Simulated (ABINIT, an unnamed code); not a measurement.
# A GW chain in ABINIT: LiBr (P6_3mc), part 3 of 3

Aim: the G0W0 gap of LiBr (P6_3mc) on LDA, step by step.

ABINIT 10.8.3; LDA and many-body steps on it, plane waves. Known limits of the many-body steps: not at the basis limit; no spin-orbit coupling; coarse k mesh.

So far. Step 4 (Empty states on the mesh, 3×3×2 mesh, 187 bands): On this mesh the gap is 4.634 eV. Step 5 (Screening, 3×3×2 mesh, 171 bands, screening to 176.9 eV): Local fields lower ε∞ by 16 %. On a Γ-centred mesh this coarse the value itself is usually too large, while a short band sum pulls it down.

## 6. Self-energy, 3×3×2 mesh, 171 bands, screening to 176.9 eV

The self-energy is evaluated for the states that the input lists, and the levels follow from it, in one-shot runs by the linearised quasiparticle equation.

This step: G0W0 on LDA, plane waves, norm-conserving pseudopotentials.

run.abi reads:

```
acell 3*1.0 Angstrom
rprim 
  4.139870978409 -0.000000000002 0.000000000000
  -2.069935489203 3.585233435693 0.000000000000
  0.000000000000 0.000000000000 6.693291490000
ntypat 2
znucl 3 35
natom 4
typat 1 1 2 2
xred 
  0.666666666667 0.333333333333 0.876875240000
  0.333333333333 0.666666666667 0.376875240000
  0.666666666667 0.333333333333 0.498122760000
  0.333333333333 0.666666666667 0.998122760000
pp_dirpath "pseudos"
pseudos "Li.upf, Br.upf"
ecut 33
ngkpt 3 3 2
nshiftk 1
shiftk 0 0 0
kptopt 1
chksymbreak 0
istwfk *1
occopt 1
irdwfk 1
optdriver 4
nband 171
gwcalctyp 0
ecutsigx 33
symsigma 1
nkptgw 1
kptgw 
  0.0000000000 0.0000000000 0.0000000000
bdgw 
  8 12
ecuteps 6.5
irdscr 1
ppmodel 1
indata_prefix "in"
outdata_prefix "out"
tmpdata_prefix "tmp"
```

Command:

```console
$ OMP_NUM_THREADS=1 mpirun -n 4 abinit run.abi > log
```

Numbers of over 12 decimals in the logs are rounded to 6 here.

What it wrote:

```text
.Version 10.8.3 of ABINIT. v10.8.2 released Aug 2026.

 Symmetries : space group P6_3 m c (#186); Bravais hP (primitive hexag.)
[... echo of the input left out ...]
== DATASET  1 ==================================================================
-   mpi_nproc: 4, omp_nthreads: 1 (-1 if OMP is not activated)

--- !DatasetInfo
iteration_state: {dtset: 1, }
dimensions: {natom: 4, nkpt: 6, mband: 171, nsppol: 1, nspinor: 1, nspden: 1, mpw: 6102, }
cutoff_energies: {ecut:  33.0, pawecutdg:  -1.0, }
electrons: {nelect:   2.00000000E+01, charge:   0.00000000E+00, occopt:   1.00000000E+00, tsmear:   1.00000000E-02, }

 SIGMA: Calculation of the GW corrections

 Based on a program developped by R.W. Godby, V. Olevano, G. Onida, and L. Reining.
 Incorporated in ABINIT by V. Olevano, G.-M. Rignanese, and M. Torrent.
.Using double precision arithmetic ; gwpc =  8

[... cell and pseudopotentials left out ...]
--------------------------------------------------------------------------------

 ==== K-mesh for the wavefunctions ====
 Number of points in the irreducible wedge :     6
[... list of points left out ...]
 Together with 12 symmetry operations and time-reversal symmetry
 yields    18 points in the full Brillouin Zone.

 ==== Q-mesh for screening function ====
 Number of points in the irreducible wedge :     6
[... list of points left out ...]
 Together with 12 symmetry operations and time-reversal symmetry
 yields    18 points in the full Brillouin Zone.

 vcoul_init : cutoff-mode = AUXILIARY_FUNCTION
 q-points for optical limit:   1
     1)      0.000010    0.000020    0.000030
 setmesh: FFT mesh size selected  =    36x   36x   72
          total number of points  =        93312

 Number of electrons calculated from density =   20.0000; Expected =   20.0000
 average of density, n =  0.029832
 r_s =    2.0002
 omega_plasma =   16.6610 [eV]

 === KS Band Gaps ===
  >>>> For spin  1
   Minimum direct gap =   4.6339 [eV], located at k-point      :   0.0000  0.0000  0.0000
   Fundamental gap    =   4.6339 [eV], Top of valence bands at :   0.0000  0.0000  0.0000
                                       Bottom of conduction at :   0.0000  0.0000  0.0000
 SIGMA fundamental parameters:
 PLASMON POLE MODEL  1
 number of plane-waves for SigmaX                 6039
 number of plane-waves for SigmaC and W            549
 number of plane-waves for wavefunctions          6039
 number of bands                                   171
 number of independent spin polarizations            1
 number of spinorial components                      1
 number of k-points in IBZ                           6
 number of q-points in IBZ                           6
 number of symmetry operations                      12
 number of k-points in BZ                           18
 number of q-points in BZ                           18
 number of frequencies for dSigma/dE                 9
 frequency step for dSigma/dE [eV]                0.25
 number of omega for Sigma on real axis              0
 max omega for Sigma on real axis  [eV]           0.00
 zcut for avoiding poles [eV]                     0.10

 EPSILON^-1 parameters (SCR file):
 dimension of the eps^-1 matrix on file            549
 dimension of the eps^-1 matrix used               549
 number of plane-waves for wavefunctions          6039
 number of bands                                   171
 number of q-points in IBZ                           6
 number of frequencies                               2
 number of real frequencies                          1
 number of imag frequencies                          1

 matrix elements of self-energy operator (all in [eV])

 Perturbative Calculation

--- !SelfEnergy_ee
iteration_state: {dtset: 1, }
kpoint     : [   0.000,    0.000,    0.000, ]
spin       : 1
KS_gap     :    4.634
QP_gap     :    7.219
Delta_QP_KS:    2.585
data: !SigmaeeData |
     Band     E0 <VxcDFT>   SigX SigC(E0)      Z dSigC/dE  Sig(E)    E-E0       E
        8  -1.089 -12.919 -16.584   1.755   0.810  -0.235 -14.466  -1.546  -2.635
        9  -1.089 -12.919 -16.584   1.755   0.810  -0.235 -14.466  -1.546  -2.635
       10  -1.047 -12.934 -16.521   1.713   0.810  -0.234 -14.453  -1.519  -2.566
       11   3.587  -7.533  -3.325  -2.955   0.851  -0.175  -6.467   1.066   4.653
       12   5.619  -8.015  -3.455  -3.098   0.846  -0.182  -6.778   1.236   6.856

== END DATASET(S) ==============================================================
================================================================================

 -outvars: echo values of variables after computation  --------
           etotal      0.0000000000E+00
            nband         171
             nkpt           6
          spgroup         186
 [... the other variables as echoed above ...]

 Calculation completed.
```

Hardware: 4 MPI ranks of Arm Neoverse V1, shared host.

Numbers from this step:

- G0W0 gap on the points computed: 7.219 eV
- starting gap on the mesh: 4.634 eV
- k of the valence top: 0, 0, 0
- k of the conduction bottom: 0, 0, 0
- Z at the valence top: 0.81
- Z at the conduction bottom: 0.851
- least direct G0W0 gap on the computed points: 7.219 eV

The gap on the mesh goes from 4.63 eV to 7.22 eV, a correction of +2.59 eV.

Limits: finite bands, cutoff and mesh; no spin-orbit coupling; coarse k mesh. v1 is the top filled band, c1 the lowest empty one. The levels before and after the correction (eV, zero at the valence-band top of each column):

```tsv
	conduction bottom	valence top
Kohn-Sham	4.63	0.00
G0W0	7.22	0.00
```

```tsv
	level	energy (eV)
Kohn-Sham	Γ v3-v2	-0.042
Kohn-Sham	Γ v1	0.000
Kohn-Sham	Γ c1	4.634
Kohn-Sham	Γ c2	6.666
G0W0	Γ v3-v2	-0.069
G0W0	Γ v1	0.000
G0W0	Γ c1	7.219
G0W0	Γ c2	9.422
```

## 8. What came out

```json
{
  "LDA gap": "4.63 eV, direct",
  "G0W0 gap on the mesh": "7.22 eV",
  "GW settings": "3×3×2 mesh, 171 bands, screening to 176.9 eV, Godby-Needs plasmon pole",
  "known limits": "not at the basis limit; no spin-orbit coupling; coarse k mesh"
}
```

G0W0 moves the gap on the mesh from 4.63 eV to 7.22 eV (+2.59 eV), with Z of 0.81 and 0.85 at the edges. Local fields lower the RPA ε∞ on this mesh from 3.37 to 2.81; a Γ-centred mesh this coarse tends to raise both, most where the direct gap is narrow, while a short band sum lowers them. Only 1 of the mesh's irreducible points was corrected, so a valley elsewhere could overtake. The dearest step here is «empty states on the mesh». Bands and cutoff are finite, so the gap is not at the basis limit. The miss can reach some tenths of an eV and take either sign; the mesh is an error of its own. In the G0W0 run levels were corrected at 1 k point alone, so a gap called «on the mesh» is the least over those, and an edge elsewhere would be missed. The 3×3×2 mesh is coarse for this cell, which bears on the long-range parts of exchange and screening. The many-body steps are scalar-relativistic: spin-orbit coupling is not in them.

[Paths, hosts, dates, memory and timing lines, banners, echoed tables and standing remarks are left out of the program output.]

[Logs are printed without paths, hosts, clocks, repeated set-up lines and the standing remarks that a program may print on its own settings, such as how far it seeks lower states.]

[Runs of the session that timed out or met a known fault of the program may be left out.]

[Hosts, paths, dates, database ids (printed as entryN), source tags and the programs' standing remarks are cut or masked in the printed files.]

[G0W0 gaps are taken among the corrected bands and points alone; a level outside them can change the order at an edge.]

[Where the unnamed code stands beside ABINIT at settings called matched, ABINIT's density can come from a denser mesh and the files from another edition; pairs whose starting gaps differed by over 0.03 eV were left out, so agreement reads better than it is.]
